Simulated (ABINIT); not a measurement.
# BN (F-43m): zero-point renormalisation of the gap

Aim: how phonons shift the band gap of BN (F-43m), at zero temperature and above.

Calculated with ABINIT 10.8.3; DFT LDA, scalar-relativistic, plane waves, PseudoDojo norm-conserving pseudopotentials.

Experimental background.

For BN, zinc blende (micron-sized single crystals selected from powder), “Equation of state of cubic boron nitride at high pressures and temperatures” (2007, arxiv:cond-mat/0702656) gives, by single-crystal x-ray diffraction: lattice constant a (a at ambient conditions) 3.6152 ± 0.0002 Å at 295 K; Raman mode (TO mode at zone centre) 1053.93 ± 0.1 cm⁻¹ at 300 K.

Most raw output is cut from this account.

## (1) Starting point

The structure is cubic, space group F-43m (No. 216). Conventional cell: a = 3.626 Å, b = 3.626 Å, c = 3.626 Å, α = 90.00°, β = 90.00°, γ = 90.00°. Nearest to B lie 4 N at 1.57 Å. Nearest to N lie 4 B at 1.57 Å. Farther neighbours and most contacts between anions are not listed.

Structure file:

```cif
data_structure
_symmetry_space_group_name_H-M 'P 1'
_symmetry_Int_Tables_number 1
_cell_length_a 2.5640
_cell_length_b 2.5640
_cell_length_c 2.5640
_cell_angle_alpha 60.000
_cell_angle_beta 60.000
_cell_angle_gamma 60.000
_cell_volume 11.92
loop_
_atom_site_label
_atom_site_type_symbol
_atom_site_fract_x
_atom_site_fract_y
_atom_site_fract_z
_atom_site_occupancy
B1 B 0.00000 0.00000 0.00000 1
N2 N 0.75000 0.75000 0.75000 1
```

## (2) A probe with smearing

A first run with smearing and empty bands tells whether the crystal has a gap, which decides between fixed occupations and smearing later on.

The input, probe.abi:

```
# ground state
tolvrs 1.0d-08
prtden 1
prtwf 1
prtpot 1

# basis, mesh and filling
ecut 36.0
ngkpt 8 8 8
nshiftk 1
shiftk 0.0 0.0 0.0
istwfk *1
occopt 7
tsmear 0.005
nband 9
nstep 100
diemac 9.0
prtebands 0
prtgsr 0
useylm 1

# cell and atoms
acell 4.845202231 4.845202231 4.845202231
rprim 
    -0.7071067812 0.0 0.7071067812
    0.0 0.7071067812 0.7071067812
    -0.7071067812 0.7071067812 0.0
ntypat 2
znucl 5 7
natom 2
typat 1 2
xred 
    0.0 0.0 0.0
    0.75 0.75 0.75
pp_dirpath "./pseudo"
pseudos "B.upf, N.upf"
```

On the command line:

```
> OMP_NUM_THREADS=1 mpirun -n 16 abinit probe.abi > probe.log
```

Elapsed: 2 s, on 16 MPI ranks of Arm Neoverse V2, shared host.

Numbers from this step:

* volume per atom: 5.959 Å³
* pressure: -14.71 GPa
* gap on the k-mesh: 4.407 eV

A gap of 4.4 eV opens on this mesh, so the crystal is taken as an insulator; the printed pressure holds the stress of the finite basis too.

## (3) Relaxation

The harmonic expansion needs vanishing forces, and a free crystal bears no stress, so cell and atoms are brought to rest. Stress is more sensitive to the basis than forces are: the last 3 Ha under the cutoff are smoothed with ecutsm, and the cutoff is raised above that of the later runs.

The input, relax.abi:

```
# relaxation
ionmov 2
optcell 2
dilatmx 1.08
ntime 40
tolmxf 1.0d-05
tolvrs 1.0d-14
prtwf 0
prtden 0
chksymtnons 0

# basis, mesh and filling
ecut 44.0
ecutsm 3.0
ngkpt 12 12 12
nshiftk 1
shiftk 0.0 0.0 0.0
istwfk *1
occopt 1
nband 4
nstep 100
diemac 9.0
prtebands 0
prtgsr 0
useylm 1

# cell and atoms
acell 4.845202231 4.845202231 4.845202231
rprim 
    -0.7071067812 0.0 0.7071067812
    0.0 0.7071067812 0.7071067812
    -0.7071067812 0.7071067812 0.0
ntypat 2
znucl 5 7
natom 2
typat 1 2
xred 
    0.0 0.0 0.0
    0.75 0.75 0.75
pp_dirpath "./pseudo"
pseudos "B.upf, N.upf"
```

On the command line:

```
> OMP_NUM_THREADS=1 mpirun -n 16 abinit relax.abi > relax.log
```

Elapsed: 3.7 s, on 16 MPI ranks; 57 s of CPU time.

The steps of the relaxation:

```csv
step,energy less that of the first step (eV),largest force (eV/Å),volume (Å³)
1,0.0000,0.0000,11.92
2,-0.0187,0.0000,11.42
3,-0.0192,0.0000,11.49
4,-0.0192,0.0000,11.49
```

```csv
"conventional cell, symmetrised",before,after,change
a (Å),3.626,3.582,-1.2 %
b (Å),3.626,3.582,-1.2 %
c (Å),3.626,3.582,-1.2 %
volume (Å³/atom),5.96,5.74,-3.6 %
```

The relaxed structure:

```xyz
2
Lattice="-1.7908 0.0000 1.7908 0.0000 1.7908 1.7908 -1.7908 1.7908 0.0000" Properties=species:S:1:pos:R:3 pbc="T T T"
B     0.0000    0.0000    0.0000
N    -2.6862    2.6862    2.6862
```

This step gave:

| Item | Value |
| --- | --- |
| volume per atom | 5.743 Å³ |
| pressure | -4.65e-4 GPa |

The volume changes by -3.6 % in this run and stands -3.6 % from the first cell.

## (4) Ground state

First-order wavefunctions inherit every error of the ground state, hence the very tight tolvrs.

The input, gs.abi:

```
# ground state
tolvrs 1.0d-16
prtden 1
prtwf 1
prtpot 1

# basis, mesh and filling
ecut 36.0
ngkpt 12 12 12
nshiftk 1
shiftk 0.0 0.0 0.0
istwfk *1
occopt 1
nband 4
nstep 100
diemac 9.0
prtebands 0
prtgsr 0
useylm 1

# cell and atoms
acell 4.785907923 4.785907923 4.785907923
rprim 
    -0.7071067812 0.0 0.7071067812
    0.0 0.7071067812 0.7071067812
    -0.7071067812 0.7071067812 0.0
ntypat 2
znucl 5 7
natom 2
typat 1 2
xred 
    0.0 0.0 0.0
    0.75 0.75 0.75
pp_dirpath "./pseudo"
pseudos "B.upf, N.upf"
```

On the command line:

```
> OMP_NUM_THREADS=1 mpirun -n 16 abinit gs.abi > gs.log
```

The job ended after 2.2 s (16 MPI ranks).

Numbers from this step:

```
pressure : -0.9518 GPa
```

The cell stands at -0.95 GPa: the relaxation ran with a smoothed and higher cutoff, and the difference is a stress of the finite basis.

## (5) Empty bands

Empty bands on the ground state's density check that the gap assumed so far is there in this cell.

The input, gap.abi:

```
# empty bands on the ground state's density
iscf -2
getden_filepath "gso_DEN"
tolwfr 1.0d-12
nbdbuf 2
prtwf 0

# basis, mesh and filling
ecut 36.0
ngkpt 12 12 12
nshiftk 1
shiftk 0.0 0.0 0.0
istwfk *1
occopt 1
nband 8
nstep 100
diemac 9.0
prtebands 0
prtgsr 0
useylm 1

# cell and atoms
acell 4.785907923 4.785907923 4.785907923
rprim 
    -0.7071067812 0.0 0.7071067812
    0.0 0.7071067812 0.7071067812
    -0.7071067812 0.7071067812 0.0
ntypat 2
znucl 5 7
natom 2
typat 1 2
xred 
    0.0 0.0 0.0
    0.75 0.75 0.75
pp_dirpath "./pseudo"
pseudos "B.upf, N.upf"
```

On the command line:

```
> OMP_NUM_THREADS=1 mpirun -n 16 abinit gap.abi > gap.log
```

It took 2.1 s on 16 MPI ranks; 31 s of CPU time.

This step gave:

| Property | Result |
| --- | --- |
| gap on the k-mesh | 4.456 eV |

In this cell the gap on the mesh is 4.5 eV, indirect (smallest direct 8.9 eV), so fixed occupations hold.

## (6) Zone-centre response

The derivative of the wavefunctions by k comes first, since the response to a field is built on it; then the field and the displacements that symmetry doesn't supply are solved at q = 0.

It reads the wavefunctions written in step 4.

The input, dfpt_gamma.abi:

```
ndtset 2

# common to the responses
getwfk_filepath "gso_WFK"
kptopt 2
nqpt 1
qpt 0.0 0.0 0.0
asr 0
chneut 0

# d/dk
rfelfd1 2
rfdir1 1 1 1
iscf1 -3
tolwfr1 1.0d-20

# displacements, field
rfphon2 1
rfatpol2 1 2
rfdir2 1 1 1
rfelfd2 3
getddk2 1
tolvrs2 1.0d-10
prtwf2 0
prtpot2 1

# basis, mesh and filling
ecut 36.0
ngkpt 12 12 12
nshiftk 1
shiftk 0.0 0.0 0.0
istwfk *1
occopt 1
nband 4
nstep 100
diemac 9.0
prtebands 0
prtgsr 0
useylm 1

# cell and atoms
acell 4.785907923 4.785907923 4.785907923
rprim 
    -0.7071067812 0.0 0.7071067812
    0.0 0.7071067812 0.7071067812
    -0.7071067812 0.7071067812 0.0
ntypat 2
znucl 5 7
natom 2
typat 1 2
xred 
    0.0 0.0 0.0
    0.75 0.75 0.75
pp_dirpath "./pseudo"
pseudos "B.upf, N.upf"
```

On the command line:

```
> OMP_NUM_THREADS=1 mpirun -n 16 abinit dfpt_gamma.abi > dfpt_gamma.log
```

The job ended after 32 s (16 MPI ranks).

Read from the output:

```
miss of the charge sum rule                                       : 1.45e-4 e
largest acoustic frequency at the zone centre before the sum rule : 0.67 cm⁻¹
highest optical zone-centre mode (no LO-TO term)                  : 1069 cm⁻¹
lowest optical zone-centre mode                                   : 1069 cm⁻¹
mean high-frequency dielectric constant                           : 4.507
largest Born charge in size (third of the trace)                  : 1.878 e
```

Born charge (rows field, columns displacement), before the sum rule (e), principal values of the symmetric part by kind of site:

```csv
atom,atoms with these values,low,middle,high,mean
B1,1,1.88,1.88,1.88,1.88
N2,1,-1.88,-1.88,-1.88,-1.88
```

In full for N2:

```
-1.88  0.00  0.00
 0.00 -1.88  0.00
 0.00  0.00 -1.88
```

High-frequency dielectric tensor:

```
4.51 0.00 0.00
0.00 4.51 0.00
0.00 0.00 4.51
```

The acoustic modes at Γ come out as far as 0.7 cm⁻¹ from zero, where they should vanish, a small numerical error; the Born charges miss their sum rule by 1.5e-4 e, which is good.

## (7) Phonons on a q mesh

Linear response treats each wavevector of the 4×4×4 mesh in the unit cell; the first-order potentials are kept for the electron-phonon matrix elements.

The input, dfpt_q.abi:

```
ndtset 7

# wavevectors
qpt1 0.25 0.0 0.0
qpt2 0.5 0.0 0.0
qpt3 0.25 0.25 0.0
qpt4 0.5 0.25 0.0
qpt5 -0.25 0.25 0.0
qpt6 0.5 0.5 0.0
qpt7 -0.25 0.5 0.25

# displacements
getwfk_filepath "gso_WFK"
getwfq_filepath "gso_WFK"
kptopt 3
nqpt 1
rfphon 1
rfatpol 1 2
rfdir 1 1 1
tolvrs 1.0d-10
prtwf 0
prtpot 1

# basis, mesh and filling
ecut 36.0
ngkpt 12 12 12
nshiftk 1
shiftk 0.0 0.0 0.0
istwfk *1
occopt 1
nband 4
nstep 100
diemac 9.0
prtebands 0
prtgsr 0
useylm 1

# cell and atoms
acell 4.785907923 4.785907923 4.785907923
rprim 
    -0.7071067812 0.0 0.7071067812
    0.0 0.7071067812 0.7071067812
    -0.7071067812 0.7071067812 0.0
ntypat 2
znucl 5 7
natom 2
typat 1 2
xred 
    0.0 0.0 0.0
    0.75 0.75 0.75
pp_dirpath "./pseudo"
pseudos "B.upf, N.upf"
```

On the command line:

```
> OMP_NUM_THREADS=1 mpirun -n 16 abinit dfpt_q.abi > dfpt_q.log
```

The job ended after 5.1 min (16 MPI ranks).

Numbers from this step:

| Item | Value |
| --- | --- |
| lowest mode on the q mesh (acoustic ones at the zone centre apart) | 355.4 cm⁻¹ |

Frequencies (cm⁻¹) before the sum rule at the irreducible wavevectors but Γ, which is solved apart; negative means imaginary. Frequencies by wavevector:

```csv
q (fractions),star,mode 1,mode 2,mode 3,mode 4,mode 5,mode 6
0.25 0 0,8,355.4,355.4,639.7,1038,1038,1263
0.5 0 0,4,488.8,488.8,989.7,1012,1012,1150
0.25 0.25 0,6,480.2,480.2,657.4,1019,1019,1275
0.5 0.25 0,24,610.2,729.8,896.1,974.3,1014,1142
-0.25 0.25 0,12,534.6,701.7,796.9,989,1049,1159
0.5 0.5 0,3,706.9,706.9,934.7,934.7,1028,1167
-0.25 0.5 0.25,6,795.7,818.2,889.8,990.4,997.8,1028
```

## (8) Dispersion

anaddb transforms the dynamical matrices to force constants, with the dipole-dipole part treated apart, and back along the path; points of the mesh come back as solved, but for the sum rule and, in polar crystals, the LO-TO term at Γ; the rest is interpolation.

The input, anaddb.abi:

```
ddb_filepath "all_DDB"
output_file "anaddb.abo"
outdata_prefix "anaddb"
ifcflag 1
ngqpt 4 4 4
nqshft 1
q1shft 0.0 0.0 0.0
asr 1
chneut 1
dipdip 1
dipquad 0
quadquad 0
enunit 0
eivec 0
nph1l 62
qph1l 
    0.0 5.0d-06 5.0d-06 1.0
    0.0 0.05 0.05 1.0
    0.0 0.1 0.1 1.0
    0.0 0.15 0.15 1.0
    0.0 0.2 0.2 1.0
    0.0 0.25 0.25 1.0
    0.0 0.3 0.3 1.0
    0.0 0.35 0.35 1.0
    0.0 0.4 0.4 1.0
    0.0 0.45 0.45 1.0
    0.0 0.5 0.5 1.0
    0.0 0.5125 0.4875 1.0
    0.0 0.525 0.475 1.0
    0.0 0.5375 0.4625 1.0
    0.0 0.55 0.45 1.0
    0.0 0.5625 0.4375 1.0
    0.0 0.575 0.425 1.0
    0.0 0.5875 0.4125 1.0
    0.0 0.6 0.4 1.0
    0.0 0.6125 0.3875 1.0
    0.0 0.625 0.375 1.0
    -0.375 0.375 0.0 1.0
    -0.3375 0.3375 0.0 1.0
    -0.3 0.3 0.0 1.0
    -0.2625 0.2625 0.0 1.0
    -0.225 0.225 0.0 1.0
    -0.1875 0.1875 0.0 1.0
    -0.15 0.15 0.0 1.0
    -0.1125 0.1125 0.0 1.0
    -0.075 0.075 0.0 1.0
    -0.0375 0.0375 0.0 1.0
    0.0 5.0d-06 0.0 1.0
    0.0 0.05 0.0 1.0
    0.0 0.1 0.0 1.0
    0.0 0.15 0.0 1.0
    0.0 0.2 0.0 1.0
    0.0 0.25 0.0 1.0
    0.0 0.3 0.0 1.0
    0.0 0.35 0.0 1.0
    0.0 0.4 0.0 1.0
    0.0 0.45 0.0 1.0
    0.0 0.5 0.0 1.0
    -0.025 0.5 0.025 1.0
    -0.05 0.5 0.05 1.0
    -0.075 0.5 0.075 1.0
    -0.1 0.5 0.1 1.0
    -0.125 0.5 0.125 1.0
    -0.15 0.5 0.15 1.0
    -0.175 0.5 0.175 1.0
    -0.2 0.5 0.2 1.0
    -0.225 0.5 0.225 1.0
    -0.25 0.5 0.25 1.0
    -0.225 0.5 0.275 1.0
    -0.2 0.5 0.3 1.0
    -0.175 0.5 0.325 1.0
    -0.15 0.5 0.35 1.0
    -0.125 0.5 0.375 1.0
    -0.1 0.5 0.4 1.0
    -0.075 0.5 0.425 1.0
    -0.05 0.5 0.45 1.0
    -0.025 0.5 0.475 1.0
    0.0 0.5 0.5 1.0
```

The input, mrgddb.in:

```
all_DDB
merged
8
dfpt_gammao_DS2_DDB
dfpt_qo_DS1_DDB
dfpt_qo_DS2_DDB
dfpt_qo_DS3_DDB
dfpt_qo_DS4_DDB
dfpt_qo_DS5_DDB
dfpt_qo_DS6_DDB
dfpt_qo_DS7_DDB
```

On the command line:

```
> mrgddb < mrgddb.in > mrgddb.log
> OMP_NUM_THREADS=1 anaddb anaddb.abi > anaddb.log
```

Run time: 0.69 s. Hardware: 1 thread.

Read from the output:

```
lowest frequency on the path : 0 cm⁻¹
```

Anaddb, dipole-dipole term. The phonon branches at the labelled points (cm⁻¹):

```csv
point,branch 1,branch 2,branch 3,branch 4,branch 5,branch 6
Γ,0,0,0,1069,1069,1301
halfway,480,480,657,1019,1019,1275
X,707,707,935,935,1028,1166
halfway,698,760,926,938,1026,1139
U,668,876,897,947,990,1100
jump to K,668,876,897,947,990,1100
halfway,425,545,677,1019,1049,1228
Γ,0,0,0,1069,1069,1301
halfway,355,355,640,1038,1038,1263
L,489,489,990,1012,1012,1150
halfway,604,700,961,976,1027,1090
W,796,818,890,990,998,1028
halfway,744,757,919,941,1028,1110
X,707,707,935,935,1028,1166
```

All branches are real along the path.

## (9) Sums over the zone

Sums over the zone need many more wavevectors than were solved, so the interpolation is sampled on a dense mesh.

The input, anaddb.abi:

```
ddb_filepath "all_DDB"
output_file "anaddb.abo"
outdata_prefix "anaddb"
ifcflag 1
ngqpt 4 4 4
nqshft 1
q1shft 0.0 0.0 0.0
asr 1
chneut 1
dipdip 1
dipquad 0
quadquad 0
prtdos 2
ng2qpt 22 22 22
dosdeltae 4.5563e-06
ntemper 11
temperinc 100.0
tempermin 0.0
```

On the command line:

```
> OMP_NUM_THREADS=1 anaddb anaddb.abi > anaddb.log
```

Run time: 4.6 s. Hardware: 1 thread.

This step gave:

```
share of modes beyond 3i cm⁻¹ on the dense interpolated mesh : 0
zero-point energy per atom                                   : 161.1 meV
heat capacity at 300 K                                       : 7.835 J/(mol atoms K)
vibrational entropy at 300 K                                 : 3.258 J/(mol atoms K)
```

The phonon density of states has structure finer than the step of the table below, so its rows give means over 50 cm⁻¹, whole bins alone (the curve runs from -30 to 1298 cm⁻¹). Peaks (cm⁻¹: height): 906.0: 0.0104, 1026.0: 0.0326, 1098.0: 0.0079.

Tetrahedra. Phonon density of states against wavenumber; means over each step:

wavenumber (cm⁻¹), phonon density of states (1/cm⁻¹/cell) and a bar:
```
        0     0.0000 
       50     0.0000 
      100     0.0001 
      150     0.0002 
      200     0.0003 
      250     0.0005 #
      300     0.0008 #
      350     0.0012 ##
      400     0.0018 ###
      450     0.0027 ####
      500     0.0047 #######
      550     0.0054 ########
      600     0.0058 #########
      650     0.0062 #########
      700     0.0064 #########
      750     0.0048 #######
      800     0.0045 #######
      850     0.0040 ######
      900     0.0071 ###########
      950     0.0109 ################
     1000     0.0202 ##############################
     1050     0.0133 ####################
     1100     0.0055 ########
     1150     0.0051 ########
     1200     0.0040 ######
     1250     0.0034 #####
```

Harmonic thermodynamic functions per atom, summed over the density of states scaled to three modes an atom; melting is ignored. Thermodynamic functions:

```csv
T (K),F_vib (meV/atom),S (J/mol-atom/K),C_V (J/mol-atom/K)
0,161.1,0,0
50,161.1,0.01,0.034
100,161.1,0.109,0.383
200,160.6,1.089,3.249
300,158.4,3.258,7.835
400,153.6,6.11,12.04
500,145.7,9.157,15.22
600,134.6,12.14,17.49
700,120.6,14.97,19.11
800,103.7,17.6,20.28
900,84.16,20.04,21.14
1000,62.2,22.3,21.8
```

At 300 K the heat capacity has reached 31 % of the Dulong-Petit value.

## (10) Zone-centre analysis

anaddb reads the merged derivatives, imposes the acoustic sum rule and charge neutrality, and adds the LO-TO term along chosen directions.

The input, anaddb.abi:

```
ddb_filepath "gamma_DDB"
output_file "anaddb.abo"
outdata_prefix "anaddb"
asr 1
chneut 1
enunit 2
eivec 1
nph1l 1
qph1l 0.0 0.0 0.0 1.0
dieflag 1
nph2l 3
qph2l 
    1.0 0.0 0.0 0.0
    0.0 0.0 1.0 0.0
    1.0 1.0 1.0 0.0
```

The input, mrgddb.in:

```
gamma_DDB
merged
2
dfpt_gammao_DS2_DDB
gso_DDB
```

On the command line:

```
> mrgddb < mrgddb.in > mrgddb.log
> OMP_NUM_THREADS=1 anaddb anaddb.abi > anaddb.log
```

Elapsed: 0.51 s, on 1 thread.

This step gave:

- mean static dielectric constant: 6.675
- highest mode moved by the LO-TO term: 1301 cm⁻¹

No LO-TO term; unit eigenvectors of the mass-weighted matrix, from anaddb's displacements. The modes at Γ (shares of kinetic energy by element, %):

```csv
mode,frequency (cm⁻¹),symmetry,B %,N %
1,0.0,acoustic,44,56
2,0.0,acoustic,44,56
3,0.0,acoustic,44,56
4,1068.8,T2,56,44
5,1068.8,T2,56,44
6,1068.8,T2,56,44
```

Displacements in mode 4 (1068.8 cm⁻¹), the largest set to 1:
```
B1   0.00  0.00  1.00
N2   0.00  0.00 -0.77
```

Trace of the oscillator strength, degenerate modes summed. Infrared lines, with heights relative to the strongest:

```csv
position (cm⁻¹),lines merged,"IR intensity, relative"
1069,3,100
```

Static dielectric tensor (ions relaxed, fixed cell):

```
6.68 0.00 0.00
0.00 6.68 0.00
0.00 0.00 6.68
```

## (11) Levels on a dense mesh

The self-energy needs states at k+q for every q of the fine mesh, and a few empty bands; the higher ones come from a Sternheimer equation.

The input, nscf.abi:

```
# bands on a dense mesh
iscf -2
getden_filepath "gso_DEN"
tolwfr 1.0d-16
nbdbuf 2
prtwf 1

# basis, mesh and filling
ecut 36.0
ngkpt 24 24 24
nshiftk 1
shiftk 0.0 0.0 0.0
istwfk *1
occopt 1
nband 12
nstep 100
diemac 9.0
prtebands 0
prtgsr 0
useylm 1

# cell and atoms
acell 4.785907923 4.785907923 4.785907923
rprim 
    -0.7071067812 0.0 0.7071067812
    0.0 0.7071067812 0.7071067812
    -0.7071067812 0.7071067812 0.0
ntypat 2
znucl 5 7
natom 2
typat 1 2
xred 
    0.0 0.0 0.0
    0.75 0.75 0.75
pp_dirpath "./pseudo"
pseudos "B.upf, N.upf"
```

On the command line:

```
> OMP_NUM_THREADS=1 mpirun -n 16 abinit nscf.abi > nscf.log
```

It took 6.8 s on 16 MPI ranks.

## (12) Electron-phonon self-energy

Fan and Debye-Waller terms are first summed on the solved q mesh alone.

The input, zpr.abi:

```
# electron-phonon self-energy
optdriver 7
eph_task 4
getwfk_filepath "nscfo_WFK"
getddb_filepath "all_DDB"
getdvdb_filepath "all_DVDB"
getpot_filepath "gso_POT"
eph_stern 1
ddb_ngqpt 4 4 4
eph_ngqpt_fine 4 4 4
eph_intmeth 1
zcut 0.1 eV
tmesh 0.0 100.0 9
gw_qprange 0
symsigma 1
eph_np_pqbks 1 16 1 1 1
dipquad 0
quadquad 0
prtphdos 0
ph_nqpath 0

# basis, mesh and filling
ecut 36.0
ngkpt 24 24 24
nshiftk 1
shiftk 0.0 0.0 0.0
istwfk *1
occopt 1
nband 10
nstep 100
diemac 9.0
prtebands 0
prtgsr 0
useylm 1

# cell and atoms
acell 4.785907923 4.785907923 4.785907923
rprim 
    -0.7071067812 0.0 0.7071067812
    0.0 0.7071067812 0.7071067812
    -0.7071067812 0.7071067812 0.0
ntypat 2
znucl 5 7
natom 2
typat 1 2
xred 
    0.0 0.0 0.0
    0.75 0.75 0.75
pp_dirpath "./pseudo"
pseudos "B.upf, N.upf"
```

On the command line:

```
> OMP_NUM_THREADS=1 mpirun -n 16 abinit zpr.abi > zpr.log
```

The job ended after 2.4 s (16 MPI ranks; 36 s of CPU time).

Read from the output:

```yaml
kohn_sham_gap_on_the_mesh: 4.456 eV
zero_point_shift_of_the_gap: -327 meV
shift_of_the_gap_at_300_k: -332 meV
```

At zero temperature. Terms at the band edges:

```csv
edge,k (fractions),Kohn-Sham level (eV),Fan (meV),Debye-Waller (meV),sum (meV),Z
valence top,0 0 0,8.375,-2151,2294,143,0.877
conduction bottom,0.5 0.5 0,12.83,-500,316,-184,0.855
```

[end of part 1 of 2]

[Host names and launcher messages were left out of these logs when they were recorded.]

[Logs are printed without paths, hosts, clocks, repeated set-up lines and the standing remarks that a program may print on its own settings, such as how far it seeks lower states.]

[Hosts, paths, dates, database ids (printed as entryN), source tags and the programs' standing remarks are cut or masked in the printed files.]
